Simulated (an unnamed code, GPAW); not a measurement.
## Second-order optical response of SnSeS (model structure)

Aim: the second-order susceptibility of SnSeS (model structure), which has no centre of inversion. The cell was made here by substitution or stacking, whether or not such a phase is known. The cell is first relaxed with the unnamed code.

Method: DFT, RPBE, plane-wave PAW (GPAW data sets), scalar-relativistic, independent-particle second-harmonic generation, in GPAW 26.7.0.

**1. The structure**

The cell holds 3 atoms: 1 Sn, 1 Se and 1 S. Cell: a = 3.675 Å, b = 3.675 Å, c = 29.694 Å, α = 90.0°, β = 90.0°, γ = 120.0°. The Se of the upper face replaced by S in a single layer of SnSe2. Vacuum lies along c. The height across the vacuum is the one that the program set for its solve, not the one typed.

**2. Relaxation**

Spectra hang on bond lengths, so the cell is first brought to its minimum.

This step: DFT, RPBE, plane-wave PAW, default files, scalar-relativistic, relaxation (unnamed code).

Contents of input.yaml:

```yaml
crystal:
  lattice:
    - [3.67525198, 0.0, 0.0]
    - [-1.83762599, 3.18286158, 0.0]
    - [0.0, 0.0, 19.055728]
  atoms:
    - { symbol: Sn, position: [0.0, 0.0, 0.5] }
    - { symbol: Se, position: [0.3333333333, 0.6666666667, 0.42267724] }
    - { symbol: S, position: [0.6666666667, 0.3333333333, 0.57732276] }
  periodic: [true, true, false]
kpoints:
  mp_grid: { grid: [7, 7, 1] }
scf:
  occupations: { method: fermi_dirac, width: 0.05 }
hamiltonian:
  xc: rpbe
output:
  forces: true
  stress: true
  write_density: true
  write_potential: true
  elf: true
  volumetric_format: npy
relax:
  f_tol: 0.02
  max_steps: 50
  cell: {}
```

The run is started by

```sh
$ dft run input.yaml --threads 1 --pin off --max-ram 4096MiB --backend cpu --events-out ev --progress --plain --runs-dir out
```

Numbers of over 12 decimals in the logs are rounded to 6 here.

Output:

```text
[...]
F+E_penalty+E_count = -12414.55145742 eV   max|allowed force component| = 6.521e-3 eV/Å   (the final SCF, on the basis selected at the relaxed cell)
  cell:  # Å, volume = 376.7211 Å³
    - [3.827472, 0.0, 0]
    - [-1.913736, 3.314688, 0]
    - [0, 0, 29.693766]
  atoms:
    - { symbol: Sn, position: [1.0599891972489273e-18, 0, 0.322643] }
    - { symbol: Se, position: [0.333333, 0.666667, 0.268174] }
    - { symbol: S, position: [0.666667, 0.333333, 0.371795] }
[key lines of the parts left out:]
SCF converged after 10 iterations
Free energy (F): -12414.551457 eV
Fermi energy:    -5.686107 eV
P = ½ c Tr σ = -0.0247 N/m
```

Elapsed: 70 s, on 1 thread of Intel Xeon Platinum 8375C at 2.90GHz (Ice Lake), shared host; peak memory 0.58 GiB.

With the open boundary the program solves in a cell lengthened to 29.7 Å along the normal; volumes below are of that cell.

The steps of the relaxation:

| step | energy less that of the first step (eV) | largest force component (eV/Å) | volume (Å³) |
| --- | --- | --- | --- |
| 1 | 0.0000 | 2.1714 | 347.35 |
| 2 | -0.2046 | 1.0435 | 355.51 |
| 3 | -0.3080 | 0.3127 | 376.09 |
| 4 | -0.3043 | 0.3664 | 376.47 |
| 5 | -0.3114 | 0.0056 | 376.72 |
| 6* | -0.3130 | 0.0065 | 376.72 |

Relaxation steps marked * repeat the geometry before them on a plane-wave basis chosen anew for their cell, so energy and pressure can jump there. Relaxation step 4 was tried and not accepted.

Forces are held to the 6 operations that the run works with; a distortion that breaks them can't arise in this run.

```
cell as run  before  after  change
      a (Å)   3.675  3.827  +4.1 %
      b (Å)   3.675  3.827  +4.1 %
```

The atoms that moved most (Å, along periodic axes as changes of fractional coordinates times the final cell, across vacuum about the mean position):

| atom | dx | dy | dz | length |
| --- | --- | --- | --- | --- |
| Se2 | 0.000 | 0.000 | -0.091 | 0.091 |
| Sn1 | 0.000 | 0.000 | 0.053 | 0.053 |
| S3 | 0.000 | 0.000 | 0.039 | 0.039 |

The relaxed structure:

```
Sn Se S
1.0
     3.82747    0.00000    0.00000
    -1.91374    3.31469    0.00000
     0.00000    0.00000   29.69377
Sn Se S
1 1 1
Direct
  0.00000 0.00000 0.32264
  0.33333 0.66667 0.26817
  0.66667 0.33333 0.37179
```

The relaxation ends with a largest force component of 0.0065 eV/Å.

**3. Ground state**

The self-consistent density comes first; it also tells whether there is a gap, which decides the occupations and the need for a Drude term.

This step: DFT, RPBE, plane-wave PAW (GPAW data sets), scalar-relativistic, ground state (GPAW 26.7.0).

The cell differs from the one that the last finished run ended in (c 29.694 → 19.056 Å).

Contents of gs.py:

```python
from ase import Atoms
from ase.dft.bandgap import bandgap
from gpaw import GPAW, PW, FermiDirac

atoms = Atoms(['Sn', 'Se', 'S'],
              cell=[[3.827471736887, 0.000000000029, 0.000000000000],
                    [-1.913735868468, 3.314687756397, 0.000000000000],
                    [0.000000000000, 0.000000000000, 19.055728000000]],
              scaled_positions=[[0.000000000000, 1.000000000000, 0.504143194300],
                                [0.333333333333, 0.666666666667, 0.419266005100],
                                [0.666666666667, 0.333333333333, 0.580733994900]],
              pbc=[True, True, False])
atoms.calc = GPAW(mode=PW(500), xc='RPBE', kpts={'size': (7, 7, 1), 'gamma': True},
                  occupations=FermiDirac(0.05), maxiter=150, txt='gs.txt')
print('energy (eV)', atoms.get_potential_energy())
print('Fermi level (eV)', atoms.calc.get_fermi_level())
print('valence electrons', atoms.calc.get_number_of_electrons())
print('gap (eV)', bandgap(atoms.calc, output=None)[0])
print('direct gap (eV)', bandgap(atoms.calc, direct=True, output=None)[0])
atoms.calc.write('gs.gpw')
```

The run is started by

```sh
$ OMP_NUM_THREADS=1 python gs.py
```

Output:

```text
__  _  _
 | _ |_)|_||  |
 |__||  | ||/\| - 26.7.0

Versions:
  Python: 3.12.14
  ASE:    3.29.0
  Numpy:  2.5.5
  Scipy:  1.18.1
  Libxc:  7.0.0

Input parameters:
  mode=PW(ecut=500.0),
  kpts=MonkhorstPack(size=(7, 7, 1), gamma=True),
  maxiter=150,
  occupations=Occupations(name='fermi-dirac', width=0.05, fixmagmom=False),
  xc=XC(name='RPBE')

Diagonalizing LCAO Hamiltonian
Converting LCAO to pw mode

[...]
|         15 |         1.917 |     0.000 |
|         16 |         1.917 |     0.000 |

Gap: 1.144 eV
Transition (v -> c):
  (s=0, k=0, n=12, [0.00, 0.00, 0.00]) -> (s=0, k=5, n=13, [0.43, 0.00, 0.00])
Direct/indirect transitions are different
Direct gap: 1.479 eV
Transition at: (s=0, k=5, n=12, [0.43, 0.00, 0.00])
vacuum-level: 3.369  # V

--- standard output ---
energy (eV) -11.800657
Fermi level (eV) -2.313122
valence electrons 26.0
gap (eV) 1.144238
direct gap (eV) 1.479193
[key lines of the parts left out:]
Converged in 11 steps
Free energy:     -11.800658
dipole moment: (-6.837155, -10.714313, -0.032923)  # |e|*Ang
```

Numbers from this step:

* energy: -11.80 eV
* Fermi energy: -2.313 eV
* gap on the k-mesh: 1.144 eV
* direct gap on the mesh: 1.479 eV
* electrons: 26

There is a gap, 1.14 eV on this mesh (points off the mesh can give less).

**4. Momentum matrix elements**

Second-order sums need momentum matrix elements between all pairs of bands on a mesh that isn't folded by the point group.

This step: DFT, RPBE, plane-wave PAW (GPAW data sets), scalar-relativistic, bands at fixed density, momentum matrix elements (GPAW 26.7.0).

Contents of nlo.py:

```python
from ase.dft.bandgap import bandgap
from gpaw import GPAW, FermiDirac
from gpaw.nlopt.matrixel import make_nlodata

calc = GPAW('gs.gpw').fixed_density(kpts={'size': (18, 18, 1), 'gamma': True}, nbands=32, convergence={'bands': 26},
                                    occupations=FermiDirac(0.001), symmetry={'point_group': False, 'time_reversal': True}, txt='nlo.txt')
print('gap (eV)', bandgap(calc, output=None)[0])
print('direct gap (eV)', bandgap(calc, direct=True, output=None)[0])
print('top band over the Fermi level (eV)', min(calc.get_eigenvalues(kpt=k)[25] for k in range(len(calc.get_ibz_k_points()))) - calc.get_fermi_level())
calc.write('nlo.gpw', mode='all')
make_nlodata('nlo.gpw', ni=0, nf=26).write('mml.npz')
```

The run is started by

```sh
$ OMP_NUM_THREADS=1 python nlo.py
```

Output:

```text
Diagonalizing LCAO Hamiltonian
Converting LCAO to pw mode
convergence criteria:
- Maximum integral of absolute [eigenst]ate change: 4e-08 eV^2 / valence electron
maximum number of iterations: 150

SCF iterations
|iter     |      energy | eigst |  dens |
|iter:   1||             | +2.34 |       |
|iter:   2||             | +1.16 |       |
|iter:   3||             | +0.17 |       |
[...]
|iter:  10||             | -6.63 |       |
|iter:  11||             | -7.30 |       |
|iter:  12||             | -7.77c|       |
SCF steps: 12
  __  _  _
 | _ |_)|_||  |
[...]
Python: 3.12.14
  ASE:    3.29.0
  Numpy:  2.5.5
  Scipy:  1.18.1
  Libxc:  7.0.0

Input parameters:
  mode=PW(ecut=500.0),
  convergence={'bands': 26},
  gpts=array([ 20,  20, 100]),
  kpts=MonkhorstPack(size=(18, 18, 1), gamma=True),
  maxiter=150,
  nbands=32,
  occupations=Occupations(name='fermi-dirac', width=0.001, fixmagmom=False),
  parallel={},
  symmetry=Symmetry(point_group=False),
  xc=XC(name='RPBE')

--- standard output ---
gap (eV) 1.051730
direct gap (eV) 1.408405
top band over the Fermi level (eV) 9.251506
Calculating momentum matrix elements for spin channel 0.
```

Read-outs, printed or worked out from the files:

| Quantity | Value |
| --- | --- |
| direct gap on the mesh | 1.408 eV |

**5. Second-harmonic generation**

The second-order response, which needs sums over three bands.

This step: DFT, RPBE, plane-wave PAW (GPAW data sets), scalar-relativistic, independent-particle second-harmonic generation (GPAW 26.7.0).

Contents of shg.py:

```python
import numpy as np
from gpaw.mpi import world
from gpaw.nlopt.basic import NLOData
from gpaw.nlopt.shg import get_shg

nlodata = NLOData.load('mml.npz', comm=world)
w = np.linspace(0.05, 6, 121)
for pol in ['xxy', 'xxz', 'zxx', 'zzz']:
    x = get_shg(nlodata, freqs=w, eta=0.1, pol=pol, eshift=0, gauge='lg', out_name=f'shg_{pol}.npy')
    np.savetxt(f'shg_{pol}.txt', np.c_[w, x[1].real * 1e12, x[1].imag * 1e12], fmt='%.5g', header='eV, Re and Im chi(2) in pm/V')
```

The run is started by

```sh
$ OMP_NUM_THREADS=1 python shg.py
```

Output:

```text

--- standard output ---
Calculating SHG spectrum (in 1 cores).
Calculation in the lg gauge for element xxy.

Calculating SHG spectrum (in 1 cores).
Calculation in the lg gauge for element xxz.

Calculating SHG spectrum (in 1 cores).
Calculation in the lg gauge for element zxx.

Calculating SHG spectrum (in 1 cores).
Calculation in the lg gauge for element zzz.
```

Numbers from this step:

| Quantity | Value |
| --- | --- |
| largest chi(2) component at low energy | 36.66 nm pm/V |
| largest chi(2) at a resonance | 440.2 nm pm/V |

|χ(2)(−2ω;ω,ω)| against pump photon energy; values in nm pm/V:

```
pump photon energy (eV)   xxy   xxz   zxx   zzz
                    0.5  78.2  47.4  51.7  2.48
                    1.0   330   104   142  2.80
                    1.5   359   132   261  7.14
                    2.0   374   175   241  7.76
                    2.5   187  27.8   320  65.3
                    3.0  78.8   104   217  87.6
                    3.5  25.8  43.1   145  41.6
                    4.0  42.8  40.6  48.1  44.0
                    4.5  48.8  55.3  50.9  37.9
                    5.0  42.4  32.1  95.8  22.9
                    5.5  11.0  2.03  20.4  6.02
                    6.0  3.07  6.72  5.68  9.09
```

**6. Shift current**

Without inversion, absorption moves charge within the cell, which gives a direct current under uniform light.

This step: DFT, RPBE, plane-wave PAW (GPAW data sets), scalar-relativistic, independent-particle shift current (GPAW 26.7.0).

Contents of shift.py:

```python
import numpy as np
from gpaw.mpi import world
from gpaw.nlopt.basic import NLOData
from gpaw.nlopt.shift import get_shift

nlodata = NLOData.load('mml.npz', comm=world)
w = np.linspace(0.0, 8, 121)
for pol in ['xxy', 'xxz', 'zxx', 'zzz']:
    x = get_shift(nlodata, freqs=w, eta=0.05, pol=pol, eshift=0, Etol=0.01, out_name=f'shift_{pol}.npy')
    np.savetxt(f'shift_{pol}.txt', np.c_[w, x[1].real * 1e6], fmt='%.5g', header='eV, sigma in uA/V^2')
```

The run is started by

```sh
$ OMP_NUM_THREADS=1 python shift.py
```

Output:

```text

--- standard output ---
Calculating shift current (in 1 cores).
Calculation for element xxy.

Calculating shift current (in 1 cores).
Calculation for element xxz.

Calculating shift current (in 1 cores).
Calculation for element zxx.

Calculating shift current (in 1 cores).
Calculation for element zzz.
```

This step gave:

* largest shift conductivity in size: 42.38 nm uA/V²

Table of shift-current conductivity by photon energy; values in nm uA/V²:

```csv
photon energy (eV),xxy,xxz,zxx,zzz
0.0,0,0,0,0
0.5,-0.106,0.0116,0.0153,0.00153
1.0,-0.408,0.0426,0.0670,0.00388
1.5,-8.96,1.13,1.76,0.0118
2.0,-18.2,0.767,3.44,0.122
2.5,-8.55,-3.31,-0.940,0.275
3.0,-19.8,2.81,0.0230,0.729
3.5,0.732,-4.20,-5.73,0.186
4.0,1.23,-0.476,0.416,-0.219
4.5,1.61,6.04,3.64,-0.242
5.0,6.77,28.1,2.43,-1.00
5.5,0.895,19.3,1.10,0.609
6.0,7.85,21.5,0.964,3.28
6.5,11.5,-11.8,0.165,0.627
7.0,-0.183,0.272,0.0191,0.905
7.5,2.80,0.413,0.793,-1.51
8.0,0.129,-0.241,0.533,-1.95
```

**7. Velocity gauge**

The velocity gauge, for one component; compare its broadening with the earlier run's before reading heights.

This step: DFT, RPBE, plane-wave PAW (GPAW data sets), scalar-relativistic, independent-particle second-harmonic generation (GPAW 26.7.0).

Contents of shg.py:

```python
import numpy as np
from gpaw.mpi import world
from gpaw.nlopt.basic import NLOData
from gpaw.nlopt.shg import get_shg

nlodata = NLOData.load('mml.npz', comm=world)
w = np.linspace(0.05, 6, 121)
for pol in ['xxy']:
    x = get_shg(nlodata, freqs=w, eta=0.1, pol=pol, eshift=0, gauge='vg', out_name=f'shg_{pol}.npy')
    np.savetxt(f'shg_{pol}.txt', np.c_[w, x[1].real * 1e12, x[1].imag * 1e12], fmt='%.5g', header='eV, Re and Im chi(2) in pm/V')
```

The run is started by

```sh
$ OMP_NUM_THREADS=1 python shg.py
```

Output:

```text

--- standard output ---
Calculating SHG spectrum (in 1 cores).
Calculation in the vg gauge for element xxy.
```

Numbers from this step:

| Property | Result |
| --- | --- |
| largest chi(2) component at low energy | 34.30 nm pm/V |

Table of |χ(2)(−2ω;ω,ω)|, xxy by pump photon energy:

pump photon energy (eV), |χ(2)(−2ω;ω,ω)|, xxy (nm pm/V) and a bar:
```
      0.2         38 ###
      0.4         56 ####
      0.6        124 #########
      0.8        279 #####################
      1.0        330 #########################
      1.2        344 ##########################
      1.4        354 ##########################
      1.6        400 ##############################
      1.8        402 ##############################
      2.0        374 ############################
      2.2        374 ############################
      2.4        218 ################
      2.6        275 ####################
      2.8        200 ###############
      3.0         79 ######
      3.2         74 #####
      3.4         20 #
      3.6         53 ####
      3.8         70 #####
      4.0         43 ###
      4.2         72 #####
      4.4         63 #####
      4.6         35 ##
      4.8         22 #
      5.0         42 ###
      5.2          3 
      5.4         12 #
      5.6          7 
      5.8          7 
      6.0          3
```

The low-energy χ(2) xxy stays at 34.3 nm pm/V.

**8. Results**

```yaml
largest_chi_2_component_at_low_energy_second_harmonic_generation_zxx: 36.7 nm pm/V
largest_shift_conductivity_in_size_shift_current: 42.4 nm uA/V²
largest_chi_2_component_at_low_energy_velocity_gauge_xxy: 34.3 nm pm/V
```

In words: χ(2) at low energy, read on the largest component that both runs hold, changes by under 1 % in “velocity gauge”. The largest component at low energy is 36.7 nm pm/V; the highest resonance of the components run reaches 440 nm pm/V on the program's fine grid, a height that hangs on mesh and broadening. The velocity gauge needs far more bands than the length gauge, so a difference between the two shows the truncation of the band sum. Heights and fine structure depend on the k-mesh and the broadening typed. These are independent-particle sums without local fields or excitons, and a gap that is too small makes χ(2) too large. The scripts print values over the cell's volume; the tables give them times the cell height, 1.91 nm. Far below the gap xxz and zxx should agree (Kleinman symmetry); they don't here, so these values are doubtful.

[Machine, clock and banner lines and Python warnings are left out of the logs.]

[Logs are printed without paths, hosts, clocks, repeated set-up lines and the standing remarks that a program may print on its own settings, such as how far it seeks lower states.]

[Hosts, paths, dates, database ids (printed as entryN), source tags and the programs' standing remarks are cut or masked in the printed files.]
